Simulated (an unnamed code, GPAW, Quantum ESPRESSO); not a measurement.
# Monolayer HgI2: surface electronic structure, part 8 of 8

Aim: the bands that angle-resolved photoemission would see on monolayer HgI2, and the vacuum level. Spin–orbit coupling is left out of the bands unless a step names it.

unnamed code, Quantum ESPRESSO 7.5 and GPAW 26.7.0; DFT, LDA, plane-wave PAW, default files, scalar-relativistic (the session's first sound run).

So far. Step 3 (Relaxation): Moves this large partly reflect the lattice, which isn't this functional's own: the parent crystal stands at -1.4 GPa. Step 4 (Layer-resolved bands, DOS and potential): The largest force component on a free atom is 0.098 eV/Å. The relaxation held a dispersion term that this run leaves out, so the two needn't agree; the term doesn't enter the levels.

### Step 11. GPAW with atomic orbitals

This step: DFT, LDA, PAW datasets of GPAW, numerical atomic orbitals (LCAO), scalar-relativistic (GPAW 26.7.0).

An atomic-orbital basis pays off in large cells; this run shows what it costs in accuracy.

The input, run.py:

```python
import json
import numpy as np
from ase import Atoms
from ase.parallel import paropen
from gpaw import GPAW, PW, FermiDirac, Mixer, MixerDif, setup_paths

atoms = Atoms(['I', 'Hg', 'I'],
              cell=[[4.115637, 0.191156, -0.0], [1.902786, 3.654369, -0.0], [-0.0, -0.0, 18.704655]],
              scaled_positions=[[0.672304, 0.672304, 0.592643], [0.341301, 0.341301, 0.500013], [0.010294, 0.010294, 0.407382]],
              pbc=(True, True, True))
params = dict(mode='lcao',
              xc='LDA',
              kpts={'size': (8, 8, 1), 'gamma': True},
              occupations=FermiDirac(0.02),
              nbands=-8,
              maxiter=200,
              txt='gs.txt',
              basis='dzp',
              h=0.2,
              mixer=Mixer(0.05, 8, 80))
atoms.calc = calc = GPAW(**params)
atoms.get_potential_energy()
ef = calc.get_fermi_level()
nk, ns = len(calc.get_ibz_k_points()), calc.get_number_of_spins()
out = dict(free=atoms.get_potential_energy(force_consistent=True), ef=ef, nel=calc.get_number_of_electrons(), cell=atoms.cell[:], frac=atoms.get_scaled_positions(wrap=False),
           eig=[[calc.get_eigenvalues(k, s) for k in range(nk)] for s in range(ns)], forces=atoms.get_forces(apply_constraint=False))
out['v'] = calc.get_electrostatic_potential().mean(axis=(0, 1))
out['site_potential'] = calc.get_atomic_electrostatic_potentials()
dos = calc.dos(shift_fermi_level=False)
e = ef + np.arange(-30, 12, 0.05)
out['e'], out['dos'] = e - ef, dos.raw_dos(e, width=0.12)
kpts = [[0.5, 0.0, 0.0], [0.458333, 0.0, 0.0], [0.416667, 0.0, 0.0], [0.375, 0.0, 0.0], ..., [0.022727, -0.022727, 0.0]]  # list cut here
bands = calc.fixed_density(kpts=kpts, symmetry='off', txt='bands.txt')
out['band_e'] = [[bands.get_eigenvalues(k, s) for k in range(len(kpts))] for s in range(ns)]
bands.write('bands.gpw', mode='all')
with paropen('out.json', 'w') as f:
    json.dump(out, f, default=lambda a: a.tolist())
```

On the command line:

```bash
$ OMP_NUM_THREADS=1 mpirun -n 8 gpaw python run.py > run.log
```

Numbers of over 12 decimals in the logs are rounded to 6 here.

The log of the run:

```text
__  _  _
 | _ |_)|_||  |
 |__||  | ||/\| - 26.7.0

units:  Angstrom and eV
cores:  8
OpenMP: True

Versions:

Paths:

Git-hashes:

OMP_NUM_THREADS: 1

Environment variables:
  GPAW_CPUPY:          False
  GPAW_DEBUG:          False
  GPAW_MPI_BACKEND:    cgpaw
  GPAW_MPI_OPTIONS:    None
  GPAW_NO_C_EXTENSION: False
  GPAW_NO_GPU_MPI:     False
  GPAW_TRACE:          False
  GPAW_USE_GPUS:       False

Input parameters:
  mode=LCAO(),
  basis={'default': 'dzp'},
  h=0.2,
  kpts=MonkhorstPack(size=(8, 8, 1), gamma=True),
  maxiter=200,
  mixer=Pulay(name='pulay', nmaxold=8, beta=0.05, weight=80, sigma=0.015, g_ss=None),
  nbands=-8,
  occupations=Occupations(name='fermi-dirac', width=0.02, fixmagmom=False),
  xc=XC(name='LDA')

                   I

             Hg

       I

Atoms  # Å, Bohr magnetons
|   | symbol |        x |        y |         z |    initial magnetic moments |
|---|--------|----------|----------|-----------|-----------------------------|
| 0 |      I | 4.046210 | 2.585362 | 11.085183 | ( 0.0000,  0.0000,  0.0000) |
| 1 |     Hg | 2.054094 | 1.312482 |  9.352571 | ( 0.0000,  0.0000,  0.0000) |
| 2 |      I | 0.061954 | 0.039586 |  7.619940 | ( 0.0000,  0.0000,  0.0000) |

Unit cell  # Å
| periodic |         x |         y |         z |   lengths |    angles |
|----------|-----------|-----------|-----------|-----------|-----------|
|      yes |  4.115637 |  0.191156 | -0.000000 |  4.120074 | 90.000000 |
|      yes |  1.902786 |  3.654369 | -0.000000 |  4.120074 | 90.000000 |
|      yes | -0.000000 | -0.000000 | 18.704655 | 18.704655 | 59.835285 |

Number of symmetries: 1
Symmetry operations  # r_c * U_cc + t_c -> r_c
|   | kind |            matrix            |
|---|------|------------------------------|
| 0 |  E   |  1, 0, 0,  0, 1, 0,  0, 0, 1 |

BZ-sampling:
  Number of BZ points: 64
  Number of IBZ points: 34

  Monkhorst-Pack size: [8, 8, 1]
  Monkhorst-Pack shift: [0.0625, 0.0625, 0.0]

K-points  # in reciprocal-cell coordinates
|     |                                coordinates |     weight |
|-----|--------------------------------------------|------------|
|   0 | (  0.00000000,   0.00000000,   0.00000000) | 0.01562500 |
|   1 | (  0.00000000,   0.12500000,   0.00000000) | 0.03125000 |
|   2 | (  0.00000000,   0.25000000,   0.00000000) | 0.03125000 |
|   3 | (  0.00000000,   0.37500000,   0.00000000) | 0.03125000 |
|   4 | (  0.00000000,   0.50000000,   0.00000000) | 0.01562500 |
|   5 | (  0.12500000,  -0.37500000,   0.00000000) | 0.03125000 |
|   6 | (  0.12500000,  -0.25000000,   0.00000000) | 0.03125000 |
|   7 | (  0.12500000,  -0.12500000,   0.00000000) | 0.03125000 |
|   8 | (  0.12500000,   0.00000000,   0.00000000) | 0.03125000 |
|   9 | (  0.12500000,   0.12500000,   0.00000000) | 0.03125000 |
| ... |                                            |            |
[...]
basis functions: 53
Spin-components: 1 (collinear spins)
Bands:           24
Projectors:      16
Spin-degeneracy: 2
Datatype:        <class 'complex'>

  Storage: CPU
  Wave functions: 691_968 bytes (86_496 per core)

Parallelization:
  kpt:    4
  domain: 2
  band:   1

Density:
  Valence electrons: 32.0
  Components: 1
  Grid points: [16 16 92]
  Charge: 0.0  # |e|

Potential:
  Grid points: [16 16 92]

species:
  I:
    name:    Iodine
    Z:       53.0
    valence: 7
    core:    46
    charge:  0.0  # [|e|]
    file:    I.LDA.gz
    compensation charges:
      type: gauss
      rc: 0.37  # [Å]
      lmax: 2
    cutoffs:
      filter: 2.06  # [Å]
      core: 2.90  # [Å]
    projectors
    | kind |    occ | energy [eV] | rcut [Å] |
    |------|--------|-------------|----------|
    |   5s |  2.000 |     -17.626 |    1.164 |
    |   5p |  5.000 |      -7.241 |    1.164 |
    |    s |        |       9.585 |    1.164 |
    |    p |        |      19.970 |    1.164 |
    |    d |        |       0.000 |    1.164 |

    LCAO basis set for I:
      Name: dzp
      File: I.dzp.basis.gz
      Number of radial functions: 5
      Number of spherical harmonics: 13
        l=0, rc=5.8750 Bohr: 5s-sz confined orbital
        l=1, rc=7.5156 Bohr: 5p-sz confined orbital
        l=0, rc=3.3125 Bohr: 5s-dz split-valence wave
        l=1, rc=4.3750 Bohr: 5p-dz split-valence wave
        l=2, rc=7.5156 Bohr: d-type Gaussian polarization
      Number of RI-basis functions 0

  Hg:
    name:    Mercury
    Z:       80.0
    valence: 18
    core:    62
    charge:  0.0  # [|e|]
    file:    Hg.LDA.gz
    compensation charges:
      type: gauss
      rc: 0.41  # [Å]
      lmax: 2
    cutoffs:
      filter: 2.17  # [Å]
      core: 2.06  # [Å]
    projectors
    | kind |    occ | energy [eV] | rcut [Å] |
    |------|--------|-------------|----------|
    |   6s |  2.000 |      -7.094 |    1.307 |
    |   5p |  6.000 |     -66.817 |    1.291 |
    |   6p |  0.000 |      -1.195 |    1.291 |
    |   5d | 10.000 |     -10.099 |    1.302 |
    |    s |        |      20.118 |    1.307 |
    |    d |        |      17.112 |    1.302 |

    LCAO basis set for Hg:
      Name: dzp
      File: Hg.dzp.basis.gz
      Number of radial functions: 9
      Number of spherical harmonics: 27
        l=0, rc=7.9688 Bohr: 6s-sz confined orbital
[...]
|  33 | (  0.50000000,   0.50000000,   0.00000000) | 0.01562500 |

basis functions: 53
Spin-components: 1 (collinear spins)
Bands:           24
Projectors:      16
Spin-degeneracy: 2
Datatype:        <class 'complex'>

  Storage: CPU
  Wave functions: 691_968 bytes (86_496 per core)

Parallelization:
  kpt:    4
  domain: 2
  band:   1

Density:
  Valence electrons: 32.0
  Components: 1
  Grid points: [16 16 92]
  Charge: 0.0  # |e|

Potential:
  Grid points: [16 16 92]

species:
  I:
    name:    Iodine
    Z:       53.0
    valence: 7
    core:    46
    charge:  0.0  # [|e|]
    file:    I.LDA.gz
    compensation charges:
      type: gauss
      rc: 0.37  # [Å]
      lmax: 2
    cutoffs:
      filter: 2.06  # [Å]
      core: 2.90  # [Å]
    projectors
    | kind |    occ | energy [eV] | rcut [Å] |
    |------|--------|-------------|----------|
    |   5s |  2.000 |     -17.626 |    1.164 |
    |   5p |  5.000 |      -7.241 |    1.164 |
    |    s |        |       9.585 |    1.164 |
    |    p |        |      19.970 |    1.164 |
    |    d |        |       0.000 |    1.164 |

    LCAO basis set for I:
      Name: dzp
      File: I.dzp.basis.gz
      Number of radial functions: 5
      Number of spherical harmonics: 13
        l=0, rc=5.8750 Bohr: 5s-sz confined orbital
        l=1, rc=7.5156 Bohr: 5p-sz confined orbital
        l=0, rc=3.3125 Bohr: 5s-dz split-valence wave
        l=1, rc=4.3750 Bohr: 5p-dz split-valence wave
        l=2, rc=7.5156 Bohr: d-type Gaussian polarization
      Number of RI-basis functions 0

  Hg:
    name:    Mercury
    Z:       80.0
    valence: 18
    core:    62
    charge:  0.0  # [|e|]
    file:    Hg.LDA.gz
    compensation charges:
      type: gauss
      rc: 0.41  # [Å]
      lmax: 2
    cutoffs:
      filter: 2.17  # [Å]
      core: 2.06  # [Å]
    projectors
    | kind |    occ | energy [eV] | rcut [Å] |
    |------|--------|-------------|----------|
    |   6s |  2.000 |      -7.094 |    1.307 |
    |   5p |  6.000 |     -66.817 |    1.291 |
    |   6p |  0.000 |      -1.195 |    1.291 |
    |   5d | 10.000 |     -10.099 |    1.302 |
    |    s |        |      20.118 |    1.307 |
    |    d |        |      17.112 |    1.302 |

    LCAO basis set for Hg:
      Name: dzp
      File: Hg.dzp.basis.gz
      Number of radial functions: 9
      Number of spherical harmonics: 27
        l=0, rc=7.9688 Bohr: 6s-sz confined orbital
        l=1, rc=3.3594 Bohr: 5p-sz confined orbital
        l=1, rc=12.7031 Bohr: 6p-sz confined orbital
        l=2, rc=5.3594 Bohr: 5d-sz confined orbital
        l=0, rc=4.6406 Bohr: 6s-dz split-valence wave
        l=1, rc=2.2656 Bohr: 5p-dz split-valence wave
        l=1, rc=7.7500 Bohr: 6p-dz split-valence wave
        l=2, rc=3.2656 Bohr: 5d-dz split-valence wave
        l=1, rc=7.9688 Bohr: p-type Gaussian polarization
      Number of RI-basis functions 0

Reference energy: -919631.931537  # eV

eigensolver:
  <gpaw.new.lcao.eigensolver.LCAOEigensolver object at 0x57c62a64d790>
density mixing:
  Pulay-Mixer
  Linear mixing parameters: 0.05
  Old densities: 8
  Fourier metric: weight=80, sigma=0.015

occupation numbers:
  Fermi-Dirac:
    width: 0.0200  # eV

FastPoissonSolver using
    Stencil: 8*3+1=25 point O(h^6) finite-difference Laplacian
    FFT axes: [np.int64(0), np.int64(1), np.int64(2)]
    FST axes: []

xc functional:
  name: None
interpolation: tri-quintic # 5. degree polynomial

convergence criteria:
- Maximum [total energy] change in last 3 cyles: 0.0005 eV / valence electron
- Maximum integral of absolute [dens]ity change: 0.0001 electrons / valence electron
- Maximum integral of absolute [eigenst]ate change: 4e-08 eV^2 / valence electron
maximum number of iterations: 200

SCF iterations
|iter     |      energy | eigst |  dens |
|---------|-------------|-------|-------|
|iter:   1|   -4.888401 |      c|       |
|iter:   2|   -4.812901 |      c| -1.46 |
|iter:   3|   -4.612387 |      c| -1.49 |
|iter:   4|   -4.605164 |      c| -1.65 |
|iter:   5|   -4.605102c|      c| -2.35 |
|iter:   6|   -4.601416c|      c| -2.37 |
|iter:   7|   -4.601477c|      c| -3.00 |
|iter:   8|   -4.601385c|      c| -3.04 |
|iter:   9|   -4.601377c|      c| -3.77 |
|iter:  10|   -4.601374c|      c| -4.03c|

Converged in 10 steps
Energy contributions relative to reference atoms: (reference = -919631.931537)

Energy contributions:
  Kinetic:          30.106809
  Coulomb:         -24.434220
  Zero:              0.066752
  External:          0.000000
  Xc:              -10.340715
  Entropy:          -0.000000
  Spinorbit:         0.000000
  ----------------------------
  Free energy:      -4.601374
  Extrapolated:     -4.601374

dipole moment: (-27.613272, -17.643746, 0.000010)  # |e|*Ang

Fermi level: -1.344
Eigenvalues  # (at kpt = [0.000, 0.000, 0.000])
| band index |      eig [eV] | occ [0-2] |
|------------|---------------|-----------|
|          0 |       -64.653 |     2.000 |
|        ... |               |           |
|          8 |        -8.122 |     2.000 |
|          9 |        -8.122 |     2.000 |
|         10 |        -6.551 |     2.000 |
|         11 |        -3.802 |     2.000 |
|         12 |        -2.962 |     2.000 |
|         13 |        -2.905 |     2.000 |
|         14 |        -2.230 |     2.000 |
|         15 |        -2.225 |     2.000 |
|         16 |        -0.144 |     0.000 |
|         17 |         2.139 |     0.000 |
|         18 |         4.038 |     0.000 |
|         19 |         4.052 |     0.000 |
|         20 |         6.415 |     0.000 |
|         21 |         8.298 |     0.000 |
|         22 |        11.493 |     0.000 |
|         23 |        11.553 |     0.000 |

Gap: 1.314 eV
Transition (v -> c):
  (s=0, k=0, n=15, [0.00, 0.00, 0.00]) -> (s=0, k=4, n=16, [0.00, 0.50, 0.00])
Direct/indirect transitions are different
Direct gap: 1.625 eV
Transition at: (s=0, k=33, n=15, [0.50, 0.50, 0.00])

Forces  # eV/Ang
|        x |        y |        z |
|----------|----------|----------|
|  0.00748 |  0.00478 |  0.24200 |  # I    0
|  0.00721 |  0.00461 |  0.00017 |  # Hg   1
| -0.01182 | -0.00755 | -0.24823 |  # I    2

```

Numbers from this step:

- free energy: -4.601 eV
- Fermi energy: -1.344 eV
- gap on the k-mesh: 1.314 eV
- ionisation potential, upper face: 5.753 eV
- upper vacuum level less the lowest empty level (Kohn–Sham affinity): 4.438 eV
- ionisation potential, lower face: 5.753 eV

A(k,E), total over k along the path and E. Zero: valence-band maximum.

Values in eV⁻¹, 12 rows by 16 columns, each cell a mean:
```
0.9 0.6 0.9 0.7 0.5 1.1 0.6 0.8 1.0 1.2 1.5 1.5 1.5 1.7 1.5 0.5
0.8 0.5 0.4 0.8 0.9 0.4 0.3 0.7 0.7 0.1 0.0 0.0 0.0 0.1 0.3 0.9
0.0 0.0 0.1 0.1 0.1 0.1 0.0 0.0 0.0 0.0 0.0 0.0 0.0 0.0 0.1 0.1
0.1 0.4 0.8 0.9 0.9 0.9 0.7 0.1 0.1 0.2 0.7 0.7 0.8 0.8 0.8 0.8
0.9 0.5 0.1 0.1 0.1 0.1 0.2 0.8 0.9 0.7 0.2 0.1 0.1 0.1 0.1 0.1
0.8 0.8 0.9 1.4 1.7 0.9 0.8 0.8 0.7 0.2 0.1 0.1 0.1 0.2 0.8 1.7
1.1 1.2 2.1 2.3 2.0 2.3 1.5 1.1 1.1 1.6 1.7 1.7 1.7 2.1 2.4 2.0
1.7 1.6 1.6 0.8 0.8 1.2 1.6 1.7 1.7 1.6 0.6 0.7 1.4 2.0 1.2 0.8
0.5 0.9 0.1 0.1 0.1 0.1 0.7 0.7 0.3 0.8 2.2 2.0 1.3 0.3 0.1 0.1
0.9 0.6 0.8 0.9 0.9 0.9 0.6 0.6 1.0 0.5 0.2 0.2 0.3 0.7 0.9 0.9
1.7 1.0 0.5 0.5 0.5 0.5 0.8 1.5 1.8 1.6 1.3 1.3 1.1 0.7 0.5 0.5
3.3 3.8 3.9 3.8 3.8 3.9 3.9 3.5 3.2 3.6 3.9 3.9 3.9 3.9 3.9 3.8
```
Columns: k along the path (Å⁻¹) from 0 to 3.29 (not evenly spaced); rows upwards: E (eV) from -6.82 to 6.09.

Peaks of A(k,E) at the labelled points: for each region the eleven nearest the zero at most, each over 6 % of that point's highest, and the highest may be left out; weight and spread sum the levels within three half widths or 0.3 eV, so near peaks share levels. Peaks of the spectral function, the first 40 of 121 rows:

```csv
point,weight on,E (eV),A (1/eV),weight near the peak,rms spread of levels (eV)
S,total,-6.1,5.122,3,0.121
S,total,-5.76,8.168,2,0.011
S,total,-4.76,4.05,1,0
S,total,-3.74,4.053,1,0
S,total,-2.22,4.195,1,0
S,total,-1.88,4.207,1,0
S,total,-0.64,4.24,1,0
S,total,-0.32,4.253,1,0
S,total,1.32,3.983,1,0
S,total,4.86,4.01,1,0
S,total,5.86,4.027,1,0
S,top,-6.1,0.558,0.309,0.126
S,top,-5.74,0.405,0.092,0.005
S,top,-4.76,0.641,0.159,0
S,top,-3.74,1.258,0.313,0
S,top,-2.22,1.247,0.297,0
S,top,-1.88,1.324,0.316,0
S,top,-0.64,1.299,0.301,0
S,top,-0.32,1.673,0.4,0
S,top,1.32,0.931,0.233,0
S,top,4.86,1.051,0.262,0
S,top,5.86,1.262,0.315,0
S,middle,-6.36,3.818,1.41,0.123
S,middle,-6.1,2.624,1.41,0.123
S,middle,-5.76,5.371,1.328,0.011
S,middle,-4.76,1.84,0.454,0
S,middle,-3.74,0.535,0.127,0
S,middle,-2.22,0.742,0.18,0
S,middle,-1.88,0.501,0.115,0
S,middle,-0.64,0.503,0.123,0
S,middle,1.32,1.3,0.328,0
S,middle,4.86,0.777,0.193,0
S,middle,5.86,0.704,0.172,0
Γ,total,-6.38,9.005,3,0.065
Γ,total,-5.9,8.362,2,0
Γ,total,-4.32,4.003,1,0
Γ,total,-1.58,4.075,1,0
Γ,total,-0.7,7.166,2,0.028
Γ,total,0,8.064,2,0.002
Γ,total,2.08,4.009,1,0
```

From the valence-band maximum. Table of planar mean, electrostatic potential by z:

| z (Å) | planar mean, electrostatic potential (eV) |
| --- | --- |
| 0.0 | 5.75 |
| 0.5 | 5.75 |
| 1.0 | 5.75 |
| 1.5 | 5.75 |
| 2.0 | 5.75 |
| 2.5 | 5.75 |
| 3.0 | 5.75 |
| 3.5 | 5.75 |
| 4.0 | 5.75 |
| 4.5 | 5.75 |
| 5.0 | 5.75 |
| 5.5 | 5.71 |
| 6.0 | 5.42 |
| 6.5 | 3.95 |
| 7.0 | -1.93 |
| 7.5 | -13.0 |
| 8.0 | -8.39 |
| 8.5 | -1.74 |
| 9.0 | -6.54 |
| 9.5 | -9.27 |
| 10.0 | -2.57 |
| 10.5 | -4.32 |
| 11.0 | -13.6 |
| 11.5 | -6.64 |
| 12.0 | 2.38 |
| 12.5 | 5.06 |
| 13.0 | 5.64 |
| 13.5 | 5.74 |
| 14.0 | 5.75 |
| 14.5 | 5.75 |
| 15.0 | 5.75 |
| 15.5 | 5.75 |
| 16.0 | 5.75 |
| 16.5 | 5.75 |
| 17.0 | 5.75 |
| 17.5 | 5.75 |
| 18.0 | 5.75 |
| 18.5 | 5.75 |

The DOS has structure finer than the step of the table below, so its rows give means over 1 eV, whole bins alone (the curve runs from -14.2 to 7.93 eV). Peaks (eV: height): -12.1: 10.3, -6.3: 15.1, -6.0: 15.7, -4.8: 4.82, -2.2: 5.12, -0.6: 6.95, 6.1: 5.05.

The DOS by E, zero at the valence-band maximum; means over each step:

```
E (eV)  DOS (states/eV/cell)
   -13                 0.568
   -12                  3.43
   -11                     0
   -10                     0
    -9                     0
    -8                     0
    -7                 0.191
    -6                  9.81
    -5                  1.66
    -4                 0.617
    -3                  1.61
    -2                  3.19
    -1                  3.68
     0                  1.24
     1                 0.153
     2                  1.75
     3                 0.101
     4                0.0281
     5                  1.12
     6                  2.98
     7                  1.88
```

Levels are drawn here with a half width of 0.08 eV, so heights of A(k,E) don't compare between steps with other widths.

### Step 12. One cell, several programs

Each program ran the same cell and functional with its own potentials and basis. Levels are from each run's zero of energy. The LCAO run uses a double-zeta polarised basis, which isn't converged: its levels can miss those of plane waves by tenths of an eV or more, filled ones included.

```csv
quantity,unnamed code,QE,GPAW,GPAW LCAO
"ionisation potential, upper face (eV)",5.94,5.94,5.96,5.75
level at S (eV),-1.85,-1.87,-1.85,-1.89
level at S (eV),-0.67,-0.68,-0.67,-0.64
level at S (eV),-0.32,-0.32,-0.32,-0.32
level at S (eV),1.18,1.14,1.27,1.31
level at Γ (eV),-0.73,-0.75,-0.73,-0.74
level at Γ (eV),-0.68,-0.69,-0.67,-0.68
level at Γ (eV),-0.01,-0.01,-0.01,-0.01
level at Γ (eV),0.00,0.00,0.00,0.00
level at N (eV),-1.82,-1.84,-1.82,-1.85
level at N (eV),-0.64,-0.64,-0.64,-0.60
level at N (eV),-0.31,-0.31,-0.31,-0.31
level at N (eV),1.18,1.15,1.27,1.32
```

### Step 13. What came out

```yaml
ionisation_potential: 5.94 eV
electron_affinity_kohn_sham: 4.76 eV
```

**Reading.** The valence top of monolayer HgI2 lies 5.94 eV below the vacuum and the lowest empty level 4.76 eV. The gap on the path is indirect, from Γ to S. At 21.2 eV the valence spectrum has its highest listed peaks within 10.7 eV at 0.7 eV (I 5p), 1.7 eV (I 5p), 2.2 eV (I 5p) and 6.3 eV (Hg 5d). At 1486.7 eV the valence spectrum has its highest listed peak within 13 eV at 6.3 eV (Hg 5d). The shell named is the one with most of the intensity, cross sections included, not always the one with most states there. With PBEsol, the ionisation potential moves from 5.94 to 5.76 eV. The plane-wave programs agree on the ionisation potential, upper face to 0.02 eV. Over the 12 levels in this table, those of QE differ from the unnamed code's by 0.012 eV on average and 0.037 eV at most, matching each to the nearest level within 0.3 eV. Over the 12 levels in this table, those of GPAW differ from the unnamed code's by 0.015 eV on average and 0.086 eV at most, matching each to the nearest level within 0.3 eV. Over the 12 levels in this table, those of GPAW LCAO differ from the unnamed code's by 0.035 eV on average and 0.133 eV at most, matching each to the nearest level within 0.3 eV. Semilocal functionals put filled localised shells such as Hg 5d too near the top of the filled states. Spin–orbit coupling is left out, which matters for the heavy atoms here. The affinity uses the Kohn–Sham gap, which is too small, so the true affinity is lower and the true ionisation potential usually higher.

[Logs are printed without paths, hosts, clocks, repeated set-up lines and the standing remarks that a program may print on its own settings, such as how far it seeks lower states.]

[Hosts, paths, dates, database ids (printed as entryN), source tags and the programs' standing remarks are cut or masked in the printed files.]

[Maps of the electrostatic potential energy from the unnamed code leave out the sawtooth potential of an applied field or a dipole correction, so their vacuum need not be flat; work functions include it.]
